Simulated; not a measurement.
**Sr_Na in NaI (Fm-3m): charge-transition levels and formation energies**

Charge states of Sr_Na in NaI (Fm-3m), set against the band edges. Model: a cell of 54 host atoms with 1 Na taken out and 1 Sr put in.

Main program and level: unnamed code; place-levels on PBEsol runs: charge-transition levels and formation energies with image-charge correction and potential alignment at the atomic sites; PAW set soft_1.

## (1) The structure

The cell holds 54 atoms: 26 Na, 27 I and 1 Sr. Its edges and angles: a = 13.582 Å, b = 13.582 Å, c = 13.582 Å, α = 60.0°, β = 60.0°, γ = 60.0°. It derives from NaI (space group Fm-3m). Nearest the centre at fractional (0.667, 0.667, 0.333): Sr51 at 0.00 Å, I28 at 3.20 Å, I44 at 3.20 Å, I32 at 3.20 Å, I34 at 3.20 Å, I46 at 3.20 Å, I50 at 3.20 Å, Na53 at 4.53 Å.

The host's dielectric constants go in as inputs: 3.48 for the electrons alone, 7.34 with the ions, computed on the host (DFPT, PBEsol).

The cell's shortest repeat is 13.6 Å.

## (2) Charge states

Levels follow from differences of total energies between charge states, each relaxed by itself.

Random displacements of about 0.05 Å break the site symmetry at the start, so that the relaxation can reach a distorted minimum if there is one. Forces are taken at one point at (¼, ¼, ¼). The cell holds 1 electron fewer than the neutral one, with a uniform background that keeps it neutral on the whole.

The sampling was tested on the host first: at the k-points planned (1x1x1 shifted 0.25 0.25 0.25) its energy lies 0.013 eV an atom from the dense-mesh value, under the bound of 0.02 eV set for this test; that bounds the host's error, not the defect's.

One of the inputs; charge, spin and start change from state to state.

File qp1.relax/input.yaml:

```yaml
crystal:
  lattice:
    - [0.0, 9.60390783, 9.60390783]
    - [9.60390783, 0.0, 9.60390783]
    - [9.60390783, 9.60390783, 0.0]
  atoms:
    - { symbol: Na, position: [0.0, 0.0, 0.0] }
    - { symbol: I, position: [0.16666667, 0.16666667, 0.16666667] }
[... 6 atom lines left out ...]
    - { symbol: Na, position: [0.0, 0.33333333, 0.33333333] }
[... 3 atom lines left out ...]
    - { symbol: Na, position: [0.0, 0.66666667, 0.0] }
[... 1 atom line left out ...]
    - { symbol: Na, position: [0.0, 0.66666667, 0.33333333] }
[... 5 atom lines left out ...]
    - { symbol: Na, position: [0.33333333, 0.0, 0.33333333] }
[... 6 atom lines left out ...]
    - { symbol: I, position: [0.5, 0.5, 0.5] }
[... 3 atom lines left out ...]
    - { symbol: I, position: [0.5, 0.83333333, 0.16666667] }
    - { symbol: Na, position: [0.33333333, 0.66666667, 0.33333333] }
    - { symbol: I, position: [0.5, 0.83333333, 0.5] }
    - { symbol: Na, position: [0.33333333, 0.66666667, 0.66666667] }
[... 1 atom line left out ...]
    - { symbol: Na, position: [0.66666667, 0.0, 0.0] }
[... 1 atom line left out ...]
    - { symbol: Na, position: [0.66666667, 0.0, 0.33333333] }
[... 4 atom lines left out ...]
    - { symbol: I, position: [0.83333333, 0.5, 0.16666667] }
    - { symbol: Na, position: [0.66666667, 0.33333333, 0.33333333] }
    - { symbol: I, position: [0.83333333, 0.5, 0.5] }
    - { symbol: Na, position: [0.66666667, 0.33333333, 0.66666667] }
[... 1 atom line left out ...]
    - { symbol: Na, position: [0.66666667, 0.66666667, 0.0] }
    - { symbol: I, position: [0.83333333, 0.83333333, 0.16666667] }
    - { symbol: Sr, position: [0.66666667, 0.66666667, 0.33333333] }
[... 1 atom line left out ...]
    - { symbol: Na, position: [0.66666667, 0.66666667, 0.66666667] }
    - { symbol: I, position: [0.83333333, 0.83333333, 0.83333333] }
  host:
    repeats: [3, 3, 3]
    atoms:
      - { symbol: Na, position: [0.0, 0.0, 0.0] }
      - { symbol: I, position: [0.5, 0.5, 0.5] }
total_charge: 1
basis:
  ecutwfc: 420
  xc_grid: 2
hamiltonian:
  xc: pbesol
  pseudopotentials: { kind: paw, paw: { folder: soft_1 }, xc_functional: pbe }
kpoints:
  mp_grid: { grid: [1, 1, 1], shift: [0.25, 0.25, 0.25] }
scf:
  occupations: { method: fixed }
  max_iter: 60
output:
  forces: true
  charged_corrections:
    epsilon: 3.48
    static_epsilon: 7.34
    defect_position: [0.666667, 0.666667, 0.333333]
relax:
  f_tol: 0.02
  max_steps: 80
  random_displacement: { amplitude: 0.05, seed: 5217 }
checkpoint:
  write: "../qp1.relax.run"
  compress: false
  write_wavefunctions: true
  write_every: 100000
```

Launch:

```console
> dft run input.yaml --threads 4 --pin off --max-ram 15073MiB --backend cpu --events-out ev --progress --plain --runs-dir out
```

The relaxed structure is kept and the sampling changed to a 2×2×2 shifted mesh.

The run of this state that the levels use, under PBEsol:

File qp1.point/input.yaml:

```yaml
crystal:
  checkpoint: "../qp1.relax.run"
  host: checkpoint
total_charge: 1
basis:
  ecutwfc: 420
  xc_grid: 2
hamiltonian:
  xc: pbesol
  pseudopotentials: { kind: paw, paw: { folder: soft_1 }, xc_functional: pbe }
kpoints:
  mp_grid: { grid: [2, 2, 2], shift: [0.5, 0.5, 0.5] }
scf:
  occupations: { method: fermi_dirac, width: 0.01 }
  max_iter: 60
output:
  forces: true
  eigenvalues: true
  charged_corrections:
    epsilon: 3.48
    static_epsilon: 7.34
    defect_position: [0.666667, 0.666667, 0.333333]
  eigenstates: { localisation: true }
  populations: true
  band_densities: [{ bands: [v1, v1] }, { bands: [c1, c1] }]
  write_density: true
  write_potential: true
  volumetric_format: npy
  elf: true
checkpoint:
  read: "../qp1.relax.run"
  write: "../qp1.point.run"
  compress: false
  write_wavefunctions: false
  write_every: 100000
```

Relaxations under PBEsol at one point at (¼, ¼, ¼); times on 4 threads of Arm Neoverse V1, shared host:

| charge | moment (μB) | occupations | outcome | steps | largest displacement against the far atoms (Å) | time |
| --- | --- | --- | --- | --- | --- | --- |
| 0 | 1 | fixed | converged | 4 | 0.09 | 5.9 min |
| +1 | 0 | fixed | converged | 4 | 0.09 | 2.7 min |

Single points under PBEsol at a 2×2×2 shifted mesh; times on 4 threads of Arm Neoverse V1, shared host:

```csv
charge,moment (μB),occupations,outcome,time
0,1,fermi-dirac,converged,13 min
+1,0,fermi-dirac,converged,4.8 min
```

Distances (Å) from Sr51 to the nearest atoms after relaxation with PBEsol:

| charge | moment (μB) | 1. | 2. | 3. | 4. | 5. | 6. |
| --- | --- | --- | --- | --- | --- | --- | --- |
| 0 | 1 | I 3.22 | I 3.22 | I 3.22 | I 3.22 | I 3.22 | I 3.22 |
| +1 | 0 | I 3.22 | I 3.22 | I 3.22 | I 3.22 | I 3.22 | I 3.22 |

## (3) Placing the levels, PBEsol

A charged cell interacts with its images and the background, and its potential has another zero than the host's. place-levels removes the first by a point-charge model, screened by the static dielectric constant since the ions have relaxed around the charge, and the second by comparing potentials at atoms far from the defect.

The host is a run of the defect-free crystal in the same cutoffs, grids and k-points, so that basis and sampling errors cancel in part in the differences. The host is run in a cell of 2 atoms on a matching mesh. Its band edges are searched through the zone by a band path, so the gap is smaller than, or equal to, that on the mesh. Chemical potentials are energies per atom of Na (bcc) and Sr (fcc), run with the same functional and cutoff.

File levels.point.yaml:

```yaml
host:
  run: host.point.run
states: [q0_M1.point.run, qp1.point.run]
geometry_from:
  q0_M1.point.run: q0_M1.relax.run
  qp1.point.run: qp1.relax.run
chemical_potentials:
  Na:
    energy: -1475.868459
    dataset: <sha256 of the dataset>
  Sr:
    energy: -3492.234176
    dataset: "<sha256 of the dataset>"
epsilon: 3.48
static_epsilon: 7.34
vertical:
  - { from: qp1.point.run, to: qp1.point_neutral.run }
```

Launch:

```console
> dft place-levels levels.point.yaml -- --threads 4 --pin off --max-ram 15073MiB
```

Numbers of over 12 decimals in the logs are rounded to 6 here.

The log of the run:

```text
[... repeated set-up lines and file paths are left out, and long positions are rounded to six places ...]
(+1/0) 3.622 eV above the valence edge (+4.037 eV without the band-filling correction), in the conduction band
formation energy of charge +1: -3.155 eV with the Fermi level at the valence edge
formation energy of charge 0: +0.467 eV with the Fermi level at the valence edge
vertical +1 to 0: no energy, since no alignment is typed
  the change from vertical[0].from (qp1.point.run) to vertical[0].to (qp1.point_neutral.run): by its potential at epsilon 3.48 it stands at 0.665 0.666 0.335, with an rms radius of about 7.3 Å (4.2 4.2 4.2 Å across the planes of the cell's vectors); [...]
  edges by pbesol, gap 3.595 eV; the host is sampled to repeats of 27.16 Å
  the defect's cells are sampled to repeats of 27.16 Å, like sampling
  charge +1: -242613.8251 eV with its correction of +0.371 eV, at epsilon 7.34, aligned at sites: +0.1370 eV, mean over 21 atomic sites at or beyond 6.79 Å from the defect at [0.6667, 0.6667, 0.3333], with -0.000000 for the charge's moments and without [...]
  charge 0: +0.000 eV for its dipole among its images, +0.000 omitted
  of states[1] (qp1.point.run): it parts from the run at its places by a charge that spreads by about 4.2 Å along one vector (1.9 Å or more is wide), by its potential at epsilon 3.48, taken for that of held ions (one typed too small widens it), where the cell [...]
  of states[0] (q0_M1.point.run): a band-filling correction moves a carrier to the host's band edge, which changes its energy by -0.415 eV; [...]
  of vertical[0].from (qp1.point.run): it parts from the run at its places by a charge that spreads by about 4.2 Å along one vector (1.9 Å or more is wide), by its potential at epsilon 3.48, taken for that of held ions (one typed too small widens it), where [...]
  of vertical[0].to (qp1.point_neutral.run): its moments are held at its close (magnetization.spin_locking), by a field of 0.256 eV a Bohr magneton, and its energy and levels are of the state that this holds: a run that lets them go can end lower
```

The job ended after 0.23 s (4 threads of Arm Neoverse V1, shared host).

Levels between the charges placed, in eV above the valence top:

```csv
,gap (eV),(+1/0)
PBEsol,3.59,3.62
```

Corrections by state:

```csv
charge,moment (μB),image terms and alignment (eV),band filling (eV),ε used,"over the lowest of its charge, as the program ranks them, band filling apart (eV)"
+1,0.0,0.371,-,7.34,0.000
0,1.0,0.000,-0.415,-,0.000
```

The charged structures listed were also run neutral, and place-levels reads from each pair, by the potential or the spins, how wide the charge is by which they differ; that can be the carrier of either run.

```
charge  rms radius (Å)  spread where it is widest against the cell (Å)  wide from (Å)  reading
    +1             7.3                                            4.22           1.92     wide
```

The neutral runs of these pairs need not share the spin of the lowest neutral state, and very wide values only mean spread over the cell.

From the program's caveats on the states, each cut to its opening words:

- charge +1: it parts from the run at its places by a charge that spreads by about 4.2 Å along one vector (1.9 Å or more is wide), by its potential at epsilon 3.48, taken [...]
- charge +1, 0 (1 μB): its alignment with the host at atomic sites is doubtful: the cell is too small to show whether the defect's potential has decayed: take a larger one
- charge 0 (1 μB): a band-filling correction moves a carrier to the host's band edge, which changes its energy by -0.415 eV
- charge 0 (1 μB): its moments are held at its close (magnetization.spin_locking), by a field of 0.256 eV a Bohr magneton, and its energy and levels are of the state that this [...]

The host's formation energy from the elements is -1.263 eV per atom; it sets how far the chemical potentials can move.

Formation energies (eV), I-rich (Δμ(I) = 0.00 eV, Δμ(Na) = -2.53 eV, Δμ(Sr) = 0.00 eV):

| charge | Fermi level at the valence top | at the conduction bottom |
| --- | --- | --- |
| +1 | -5.68 | -2.09 |
| 0 | -2.06 | -2.06 |

Formation energies (eV), Na-rich (Δμ(Na) = 0.00 eV, Δμ(I) = -2.53 eV, Δμ(Sr) = 0.00 eV):

```
charge  Fermi level at the valence top  at the conduction bottom
    +1                           -3.16                      0.44
     0                            0.47                      0.47
```

## (4) Effect of the sampling

The relaxations' own energies give the levels at their sampling, for comparison.

File levels.relax_mesh.yaml:

```yaml
host:
  run: host.relax.run
states: [q0_M1.relax.run, qp1.relax.run]
chemical_potentials:
  Na:
    energy: -1475.868459
    dataset: <sha256 of the dataset>
  Sr:
    energy: -3492.234176
    dataset: "<sha256 of the dataset>"
```

Launch:

```console
> dft place-levels levels.relax_mesh.yaml -- --threads 4 --pin off --max-ram 15073MiB
```

The log of the run:

```text
(+1/0) 3.610 eV above the valence edge, in the conduction band
formation energy of charge +1: -3.160 eV with the Fermi level at the valence edge
formation energy of charge 0: +0.450 eV with the Fermi level at the valence edge
  edges by pbesol, gap 3.588 eV; the host is sampled to repeats of 13.58 Å
[... the lines on each state left out ...]
```

It took 0.09 s on 4 threads.

Levels between neighbouring charges, in eV above the valence top:

|  | gap (eV) | (+1/0) |
| --- | --- | --- |
| one point at (¼, ¼, ¼) | 3.59 | 3.61 |
| a 2×2×2 shifted mesh | 3.59 | 3.62 |

Going from one point at (¼, ¼, ¼) to a 2×2×2 shifted mesh moves formation energies against the elements by up to 0.02 eV; band-filling terms, which differ between samplings, are in these energies.

## (5) A changed set-up

The levels are placed again with one choice changed, to see how much they rest on it.

levels.try0.yaml is levels.point.yaml with these lines changed:

```diff
-epsilon: 3.48
-static_epsilon: 7.34
+epsilon: 1.0001
+static_epsilon: 1.0001
```

Launch:

```console
> dft place-levels levels.try0.yaml -- --threads 4 --pin off --max-ram 15073MiB
```

The log of the run:

```text
(+1/0) 3.044 eV above the valence edge, 0.550 eV under the conduction edge
formation energy of charge +1: -2.163 eV with the Fermi level at the valence edge
formation energy of charge 0: +0.882 eV with the Fermi level at the valence edge
vertical +1 to 0: no energy, since no alignment is typed
  edges by pbesol, gap 3.595 eV; the host is sampled to repeats of 27.16 Å
[... the lines on each state left out ...]
```

It took 0.23 s on 4 threads of Arm Neoverse V1, shared host.

The change: no screening of the image charge.

Levels in eV above the valence top; the changed ones are not the defect's:

```
           gap (eV)  (+1/0)
  changed      3.59    3.04
as set up      3.59    3.62
```

The largest shift is 0.58 eV, band-filling terms included.

## (6) Outcome

| Item | Value |
| --- | --- |
| gap of the host | 3.59 eV (PBEsol) |
| level (plus 1/0) | 3.62 eV above the valence top, past the conduction bottom (4.04 eV above the valence top without the band-filling term) |
| lowest of the charges placed, just above the valence top (0.02 eV) | +1 |
| lowest of the charges placed, just below the conduction bottom (0.02 eV) | +1 |
| lowest formation energy at mid-gap of the charges run, I-rich | -3.88 eV |
| lowest formation energy at mid-gap of the charges run, Na-rich | -1.36 eV |

Of the charges placed (0 and +1), +1 is the lowest from 0.02 eV above the valence top to 0.02 eV below the conduction bottom, a gap of 3.59 eV. Charges above +1 and below 0 were not placed, so these runs say nothing of levels that involve them. States placed: +1 at 0 μB; 0 at 1 μB. Other spin states or structures, where not listed, weren't placed. The program finds carriers beyond a band edge of the host and adds a band-filling term at charge 0 (-0.41 eV); steps to such a charge show no bound level, and a defect level inside a band would be read the same way. Sr is taken at its element; compounds, which aren't counted here, bound the chemical potentials and would shift these formation energies. The lowest formation energy (I-rich) is negative across the gap, so the defect would form by itself: these chemical potentials lie beyond what competing compounds allow, or the host is unstable against it. Going from one point at (¼, ¼, ¼) to a 2×2×2 shifted mesh moves formation energies against the elements by up to 0.02 eV; band-filling terms, which differ between samplings, are in these energies. The program doubts the alignment of potentials for at least one state, a sign that the cell is small. Keep in mind: PBEsol makes the gap too small and tends to spread out bound carriers; spin–orbit coupling, which can matter with heavy atoms, is left out.

[Logs are printed without paths, hosts, clocks, repeated set-up lines and the standing remarks that a program may print on its own settings, such as how far it seeks lower states.]

[Hosts, paths, dates, database ids (printed as entryN), source tags and the programs' standing remarks are cut or masked in the printed files.]

[Where a table of states has a column of steps, it counts the stored structures, which are thinned; the runs took as many ionic steps or more.]

[A defect's name tells the site on which it was built; relaxed atoms can leave that site.]

[For some hosts the program warned that the k-mesh of the response run may be too coarse for force constants and the static dielectric constant; such warnings are not shown here.]
